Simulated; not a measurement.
# Preparing SiO2 (P3_221) as a host crystal, part 2 of 2

Before any defect goes in: SiO2 (P3_221) at rest, and how it screens a charge.

Plane-wave PAW DFT, PBEsol; relaxation of the host's cell and atoms (the session's first sound run).

So far: Set-up; Host cell relaxation. The relaxed cell has a = 4.948, c = 5.441 Å (conventional setting).

### Step 3. Dielectric tensors of the host

The response to a uniform electric field gives the electronic dielectric tensor.

This step: plane-wave PAW DFPT, PBEsol; dielectric tensors, Born charges and zone-centre modes of the host.

eps/input.yaml reads:

```yaml
crystal:
  lattice:
    - [4.947986669, 0.0, 0.0]
    - [-2.4739933345, 4.2850821529, 0.0]
    - [0.0, 0.0, 5.4412392106]
  atoms:
    - { symbol: Si, position: [0.0, 0.4703743106, 0.3333333333] }
    - { symbol: Si, position: [0.5296256894, 0.5296256894, 0.0] }
    - { symbol: Si, position: [0.4703743106, 0.0, 0.6666666667] }
    - { symbol: O, position: [0.1456077969, 0.7330649655, 0.5478064873] }
    - { symbol: O, position: [0.5874571686, 0.8543922031, 0.8811398207] }
    - { symbol: O, position: [0.2669350345, 0.4125428314, 0.214473154] }
    - { symbol: O, position: [0.4125428314, 0.2669350345, 0.785526846] }
    - { symbol: O, position: [0.8543922031, 0.5874571686, 0.1188601793] }
    - { symbol: O, position: [0.7330649655, 0.1456077969, 0.4521935127] }
basis:
  ecutwfc: 420
hamiltonian:
  xc: pbesol
kpoints:
  mp_grid: { grid: [6, 6, 5] }
scf:
  occupations: { method: fixed }
  max_iter: 100
phonons:
  method: dfpt
  dielectric: true
  rigid_motions: translations
```

On the command line:

```sh
dft run input.yaml --threads 8 --pin off --max-ram 22609MiB --backend cpu --events-out ev --progress --plain --runs-dir out
```

Numbers of over 12 decimals in the logs are rounded to 6 here.

Output:

```text
[...]
Crystal: 9 atoms, lattice volume = 115.368 Å³
Basis set: ecut = 420 eV, 2221 PW (Γ), exchange–correlation on 72×72×96 points (8 copies of the dense FFT grid, shifted against one another)
Bands: 33, of which v1, the nominal top of the filled ones, is band 24 counted from 1 (23 counted from 0)
Symmetry: 6 space group operations
k-points: 92 of 180 (irreducible under 1 space group operation, time reversal used)
[...]
SCF iter   1: F=—  HF=-5239.878445 eV  |F-HF|=—  |Δ(HF+E_count)|=         —  Δρ=1.22e-2  dr2=1.31e-1  ethr=1.77e-3  ⟨swp⟩=5.0  Hψ=13832  notcnv=0  defer=586
[...]
SCF iter   8: F=-5239.841772 eV  HF=-5239.841772 eV  |F-HF|=4.73e-11  |Δ(HF+E_count)|=   3.49e-9  Δρ=1.39e-7  dr2=1.79e-11  ethr=1.00e-12  ⟨swp⟩=16.7  Hψ=22036  notcnv=0
SCF 1 converged in 8 iterations: F = -5239.841772 eV  dr2 = 1.79e-11
[...]
NSCF: frozen V_eff on 5 k-points
DFPT response loops at Γ: preconditioner auto → none (the input reference at scf.mixing.eps_inf says where Resta's filter doesn't serve); β = 0.50; Broyden in place of MSR1
SCF converged after 8 iterations
Free energy (F): -5239.841772 eV
[...]
Internal energy: -5239.841772 eV  (E = F + TS)
E sigma→0 (E₀):  -5239.841772 eV
Fermi energy:    2.276548 eV
[...]
--- Band table (eV; the first three rows and the last of 92) ---
[...]
[... further k-points left out ...]
--- Phonons (Γ-DFPT): 5 representative perturbations + reference, on 92 of 180 k-points (Σ response iterations 20) ---
  k mesh reduced under 1 symmetry operation, with k and −k counted as one. Each operation leaves every solved perturbation unchanged. A smaller set is not considered because the run solves the response to a homogeneous field
  ASR residual: 6.597e-5 → 0.000e0 eV/Å²; symmetrization residual: 1.645e-5 eV/Å²
  ASR residual per site (eV/Å²): 6.06e-5 6.06e-5 6.60e-5 2.91e-5 2.91e-5 2.91e-5 2.91e-5 2.91e-5 2.91e-5
  Γ frequencies (cm⁻¹): 0.00 0.00 0.00 120.50 120.50 196.33 248.55 248.55 335.48 340.66 370.80 370.80 421.11 421.11 440.75 465.50 674.18 674.18 755.96 775.07 775.07 1043.66 1043.66 1051.23 1060.53 1133.88 1133.88
  ε∞ (high-frequency dielectric tensor):
        2.486023     0.000000     0.000000
        0.000000     2.486023    -0.000000
        0.000000     0.000000     2.518729
  ε⁰ (static dielectric tensor: ions relaxed, cell fixed):
        4.623537    -0.000000     0.000000
       -0.000000     4.623537    -0.000000
        0.000000    -0.000000     4.845188
  ε⁰ − ε∞ (ionic part):
        2.137514    -0.000000     0.000000
       -0.000000     2.137514    -0.000000
        0.000000    -0.000000     2.326458
  softest optical mode at Γ: 120.50 cm⁻¹; the repairs (sum rule, projections) moved no ω² at Γ by more than (2.91 cm⁻¹)²
  Born effective charges Z* (e; rows j = field, columns β = displacement):
    site 0:
         3.49951    0.29367    0.26923
         0.29367    3.16041    0.15544
        -0.23161   -0.13372    3.44869
    site 1:
         3.49951   -0.29367   -0.26923
        -0.29367    3.16041    0.15544
         0.23161   -0.13372    3.44869
    site 2:
         2.99086    0.00000   -0.00000
         0.00000    3.66906   -0.31087
         0.00000    0.26744    3.44869
    site 3:
        -1.30834   -0.53297   -0.35103
        -0.48100   -2.02162   -0.73852
        -0.29071   -0.77790   -1.72434
    site 4:
        -1.40424    0.53637   -0.46406
         0.58833   -1.92572    0.67326
        -0.52833    0.64071   -1.72434
    site 5:
        -2.28236   -0.08135    0.81509
        -0.02938   -1.04760    0.06526
         0.81903    0.13719   -1.72434
    site 6:
        -1.30834    0.53297    0.35103
         0.48100   -2.02162   -0.73852
         0.29071   -0.77790   -1.72434
    site 7:
        -2.28236    0.08135   -0.81509
         0.02938   -1.04760    0.06526
        -0.81903    0.13719   -1.72434
    site 8:
        -1.40424   -0.53637    0.46406
        -0.58833   -1.92572    0.67326
         0.52833    0.64071   -1.72434
  Z* charge neutrality: 9.929e-6 e pre-enforcement
  k-mesh period / interband length: 27.2 Å / 0.98 Å = 27.63 at k = (0.0000, 0.0000, 0.0000), direct gap 6.034 eV — 14 or more, which is no proof of convergence
  optical modes at Γ without the LO–TO term, one row a degenerate level:
      ω (cm⁻¹)  modes    IR ((D/Å)²/amu)
        120.50      2             0.0009
        196.33      1             0.0000
        248.55      2             0.3977
        335.48      1             0.0000
        340.66      1             4.6109
        370.80      2             5.7556
        421.11      2            16.0368
        440.75      1             0.0000
        465.50      1             8.6454
        674.18      2             1.2087
        755.96      1             3.3690
        775.07      2             6.7524
       1043.66      2            84.6488
       1051.23      1            44.5535
       1060.53      1             0.0000
       1133.88      2             1.0729
  optical modes at Γ + LO–TO along q̂ = [1.0000, 0.0000, 0.0000]:
      ω (cm⁻¹)  modes    IR ((D/Å)²/amu)
        120.50      1             0.0004
        120.51      1             0.0001
        196.33      1             0.0000
        248.55      1             0.1988
        249.91      1             0.0420
        335.48      1             0.0000
        340.66      1             4.6109
        370.80      1             2.8778
        379.74      1             0.2537
        421.11      1             8.0184
        440.75      1             0.0000
        465.50      1             8.6454
        476.18      1             4.8271
        674.18      1             0.6044
        676.56      1             0.3082
        755.96      1             3.3690
        775.07      1             3.3762
        786.06      1             1.5399
       1043.66      1            42.3244
       1051.23      1            44.5535
       1060.53      1             0.0000
       1131.57      1             0.8710
       1133.88      1             0.5364
       1203.38      1            50.0948
  optical modes at Γ + LO–TO along q̂ = [0.0000, 1.0000, 0.0000]:
      ω (cm⁻¹)  modes    IR ((D/Å)²/amu)
        120.50      1             0.0004
        120.51      1             0.0001
        196.33      1             0.0000
        248.55      1             0.1988
        249.91      1             0.0420
        335.48      1             0.0000
        340.66      1             4.6109
        370.80      1             2.8778
        379.74      1             0.2537
        421.11      1             8.0184
        440.75      1             0.0000
        465.50      1             8.6454
        476.18      1             4.8271
        674.18      1             0.6044
        676.56      1             0.3082
        755.96      1             3.3690
        775.07      1             3.3762
        786.06      1             1.5399
       1043.66      1            42.3244
       1051.23      1            44.5535
       1060.53      1             0.0000
       1131.57      1             0.8710
       1133.88      1             0.5364
       1203.38      1            50.0948
  optical modes at Γ + LO–TO along q̂ = [0.0000, 0.0000, 1.0000]:
      ω (cm⁻¹)  modes    IR ((D/Å)²/amu)
        120.50      2             0.0009
        196.33      1             0.0000
        248.55      2             0.3977
        335.48      1             0.0000
        363.13      1             0.9419
        370.80      2             5.7556
        421.11      2            16.0368
        440.75      1             0.0000
        517.23      1             5.0897
        674.18      2             1.2087
        767.62      1             1.6987
        775.07      2             6.7524
       1043.66      2            84.6488
       1060.53      1             0.0000
       1133.88      2             1.0729
       1212.32      1            53.4485
```

The job ended after 56 s (8 threads of Arm Neoverse V2, shared host; peak memory 1.7 GiB; 6.9 min of CPU time).

Reading the cycles: dr2 is the Hartree energy of the density residual (eV), the measure of convergence; HF is the Harris–Foulkes estimate of the energy, which meets the free energy F at convergence.

Electronic dielectric tensor:

```
2.49 0.00 0.00
0.00 2.49 0.00
0.00 0.00 2.52
```

Static dielectric tensor:

```
4.62 0.00 0.00
0.00 4.62 0.00
0.00 0.00 4.85
```

The principal values of the electronic dielectric tensor are 2.49, 2.49 and 2.52. The principal values of the static dielectric tensor are 4.62, 4.62 and 4.85.

### Step 4. Outcome

```yaml
primitive_cell_vectors_lengths: 4.948, 4.948, 5.441 Å
electronic_dielectric_constant: principal values (2.49, 2.49, 2.52)
static_dielectric_constant: principal values (4.62, 4.62, 4.85)
gap_on_the_k_mesh_of_the_response_run_pbesol: 5.72 eV
```

First to last step the energy falls by 0.014 eV, across changes of basis; the largest move, 0.008 Å, is that of Si1 and 2 other atoms alike. The k-mesh can miss the band edges, so this gap is an upper bound at this level. All at zero temperature.

[Logs are printed without paths, hosts, clocks, repeated set-up lines and the standing remarks that a program may print on its own settings, such as how far it seeks lower states.]

[Hosts, paths, dates, database ids (printed as entryN), source tags and the programs' standing remarks are cut or masked in the printed files.]

[Runs of the host that timed out are not shown.]

[For some hosts the program warned that the k-mesh of the response run may be too coarse for force constants and the static dielectric constant; such warnings are not always shown.]
